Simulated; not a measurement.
# V_P in GaP (F-43m), charge 0, part 2 of 2

Wanted: the geometry of V_P at charge 0 in GaP (F-43m), and the states that it brings. We take a cell of 54 host atoms with 1 P taken out.

Plane-wave PAW DFT, r2SCAN and HSE06; relaxation and single points of a defect supercell.

So far. Step 3 (Single point): The largest moments in the atoms' spheres: Ga44 0.06, Ga32 0.06, Ga48 0.06, Ga50 0.05, P8 0.02, P29 0.02 μB.

### Step 3. Single point (continued)

Level of this step: plane-wave PAW DFT, r2SCAN; single point of a supercell; PAW set soft_1.

Contact couplings A = (2/3) μ0 ge μB gN μN ρs / (2S h), for each element's most abundant magnetic isotope:

| atom | isotope | distance from the centre (Å) | contact spin density (e/Å³) | A (MHz) |
| --- | --- | --- | --- | --- |
| Ga50 | 69Ga | 2.30 | 6.06 | 965.9 |
| Ga32 | 69Ga | 2.22 | 6.04 | 962.7 |
| Ga48 | 69Ga | 2.20 | 6.03 | 961.6 |
| Ga44 | 69Ga | 2.21 | 6.01 | 957.9 |
| Ga3 | 69Ga | 5.93 | 1.21 | 192.7 |
| Ga17 | 69Ga | 5.94 | 1.21 | 192.6 |
| Ga40 | 69Ga | 5.93 | 1.21 | 192.5 |
| Ga38 | 69Ga | 5.93 | 0.987 | 157.4 |
| Ga15 | 69Ga | 5.94 | 0.986 | 157.1 |
| Ga52 | 69Ga | 5.93 | 0.983 | 156.7 |

### Step 4. Levels and charges at this geometry, HSE06

Exact exchange opens the gap and lessens the self-interaction that spreads bound carriers; this run is a single point, since a relaxation would cost many times more. This run also reports how far each state near the gap is spread, and the spin density at the nuclei.

q0_M1.hybm/input.yaml reads:

```yaml
crystal:
  checkpoint: "../q0_M1.relax.run"
  host: checkpoint
basis:
  ecutwfc: 420
  xc_grid: 2
hamiltonian:
  xc: hse06
  pseudopotentials: { kind: paw, paw: { folder: soft_1 } }
kpoints:
  mp_grid: { grid: [2, 2, 2], shift: [0.5, 0.5, 0.5] }
magnetization:
  spin_polarized: true
  initial_magnetization: 1
  spin_locking: { lock_magnetization: hard }
scf:
  occupations: { method: fixed }
  max_iter: 80
output:
  forces: true
  charged_corrections:
    epsilon: 10.68
    static_epsilon: 12.72
    defect_position: [0.583333, 0.583333, 0.25]
  eigenvalues: true
  eigenstates: { localisation: true }
  efg: {}
checkpoint:
  write: "../q0_M1.hybm.run"
  compress: false
  write_wavefunctions: false
  write_every: 100000
```

Launch:

```console
dft run input.yaml --threads 32 --pin off --max-ram 84787MiB --backend cuda --events-out ev --progress --plain --runs-dir out --max-vram 78GiB
```

Numbers of over 12 decimals in the logs are rounded to 6 here.

The program printed:

```text
[...]
davidson cushion auto → on  (no smearing: the cushion is to keep the highest requested band from converging to the state above it; pin scf.eigensolver.cushion to override)
[...]
Crystal: 53 atoms, lattice volume = 1093.658 Å³
Basis set: ecut = 420 eV, 21331 PW (Γ), exchange–correlation on 160×160×160 points (8 copies of the dense FFT grid, shifted against one another)
Bands: 294, of which v1, the nominal top of the filled ones, is band 241 counted from 1 (240 counted from 0)
Symmetry: 1 space group operations
[...]
k-points: 4 of 8 (time reversal used)
[...]
Starting moments: Σ|m| = 1 μB on 53 of 53 sites
[...]
SCF iter   2: F=—  HF=-121809.353822 eV  |Δ(HF+E_count)|=    5.15e0  Δρ=1.52e-2 (↑1.43e-2 ↓1.52e-2)  dr2=6.52e0  dr2_m=1.89e-2  M=1.000 μB ∫|m|=1.043 μB  Hψ=5320
[...]
hybrid SCF converged: 2 outer / 15 inner (+14 warm-up), last move |dexx| = 2.78e-5 eV, tail = 6.48e-7 eV
Magnetization: 1.0000 μB (241.0000 up, 240.0000 down)
Absolute magnetization: 1.1383 μB (∫|ρ↑−ρ↓|, with the PAW one-centre terms)
[...]
Per-site moments (μB) at R_I (Å): [(0.000102654, 0.973616), (0.000289124, 0.973469), (0.00963859, 0.973506), [... 6 left out ...]
Free energy (F): -121836.499470 eV
Frozen-core exchange: fock
[...]
Internal energy: -121836.499470 eV  (E = F + TS)
E sigma→0 (E₀):  -121836.499470 eV
Fermi energy:    7.913203 (↑ 7.983144, ↓ 6.201879) eV
[...]
--- Forces (eV/Å), atoms counted from 1 ---
  atom   1  Ga     0.00256042     0.00433715    -0.00002905
  atom   2  P     -0.00035253     0.00090083     0.00487506
  [... 4 atoms left out ...]
  [... 47 more lines of this table ...]
  max |Σ_I F_I| component: 1.34e-4 eV/Å
[...]
--- Band table (eV; the first three rows and the last of 8) ---
[...]
```

Wall time 44 s (1 × NVIDIA GB200 with 32 threads of Arm Neoverse V2, shared host); peak memory 5.2 GiB; 5.4 min of CPU time.

Under HSE06 at a 2×2×2 shifted mesh the largest force component on this structure is 0.02 eV/Å.

The largest moments in the atoms' spheres: Ga32 0.05, Ga44 0.05, Ga48 0.05, Ga50 0.05, P8 0.01, P29 0.01 μB.

Isotropic hyperfine couplings from the contact spin densities (Fermi contact term with core polarisation, no dipolar part), the largest:

| atom | isotope | distance from the centre (Å) | contact spin density (e/Å³) | A (MHz) |
| --- | --- | --- | --- | --- |
| Ga32 | 69Ga | 2.22 | 5.86 | 933.9 |
| Ga48 | 69Ga | 2.20 | 5.85 | 932.9 |
| Ga44 | 69Ga | 2.21 | 5.82 | 927.8 |
| Ga50 | 69Ga | 2.30 | 5.81 | 926.8 |
| Ga3 | 69Ga | 5.93 | 1.26 | 201.6 |

From the caveats of place-levels on the HSE06 run of this state at a 2×2×2 shifted mesh, each cut to its opening words:

- charge 0 (1 μB): its alignment with the host at atomic sites is doubtful: the mean over the far sites moves by -0.0685 eV from their farther parts to their nearer, more than [...]
- charge 0 (1 μB): flagged: stability check not made

### Step 5. Outcome

```
charge                                                                 : 0
total moment                                                           : 1.00 μB, locked in the input
energy gained in the first finished relaxation of this state as set up : 0.78 eV, from the randomly displaced start
largest displacement from the ideal sites (r2SCAN)                     : 0.16 Å
atoms nearest to the centre (r2SCAN)                                   : Ga 2.20, Ga 2.21, Ga 2.22, Ga 2.30, P 3.81, P 3.81, P 3.81, P 3.82, P 3.82, P 3.82, P 3.82, P 3.83, P 3.83, P 3.84 Å
states at the filling edge (r2SCAN, 2×2×2 shifted mesh)                : highest filled above lowest empty
largest moment in an atom's sphere (r2SCAN, 2×2×2 shifted mesh)        : 0.06 μB on Ga44, 2.2 Å from the centre; 3 others come within a tenth of that
states at the filling edge (HSE06, 2×2×2 shifted mesh)                 : highest filled above lowest empty
largest moment in an atom's sphere (HSE06, 2×2×2 shifted mesh)         : 0.05 μB on Ga32, 2.2 Å from the centre; 3 others come within a tenth of that
```

In words: At charge 0 the cell relaxes by 0.78 eV from its start (a figure that depends in part on that start) in its first finished relaxation; after the last one (r2SCAN) atoms stand up to 0.16 Å from the ideal sites. place-levels (HSE06) holds charge 0 at 1 μB, and puts (+1/0) at 1.22 eV and (0/−1) at 1.45 eV above the valence top, with a gap of 2.29 eV. The energy fell by 0.782 eV from the randomly displaced start; against the sites as typed, Ga48 ends farthest off, by 0.16 Å, once the mean shift is taken out. Under r2SCAN at a 2×2×2 shifted mesh, the highest filled level lies above the lowest empty one, over k-points or spin channels, which fixed occupations don't describe. Under HSE06 at a 2×2×2 shifted mesh, the highest filled level lies above the lowest empty one, over k-points or spin channels, which fixed occupations don't describe. What this leaves open (r2SCAN results): r2SCAN makes the gap too small and tends to spread out bound carriers.

[Logs are printed without paths, hosts, clocks, repeated set-up lines and the standing remarks that a program may print on its own settings, such as how far it seeks lower states.]

[Hosts, paths, dates, database ids (printed as entryN), source tags and the programs' standing remarks are cut or masked in the printed files.]

[A defect's name tells the site on which it was built; relaxed atoms can leave that site.]

[For some hosts the program warned that the k-mesh of the response run may be too coarse for force constants and the static dielectric constant; such warnings are not shown here.]
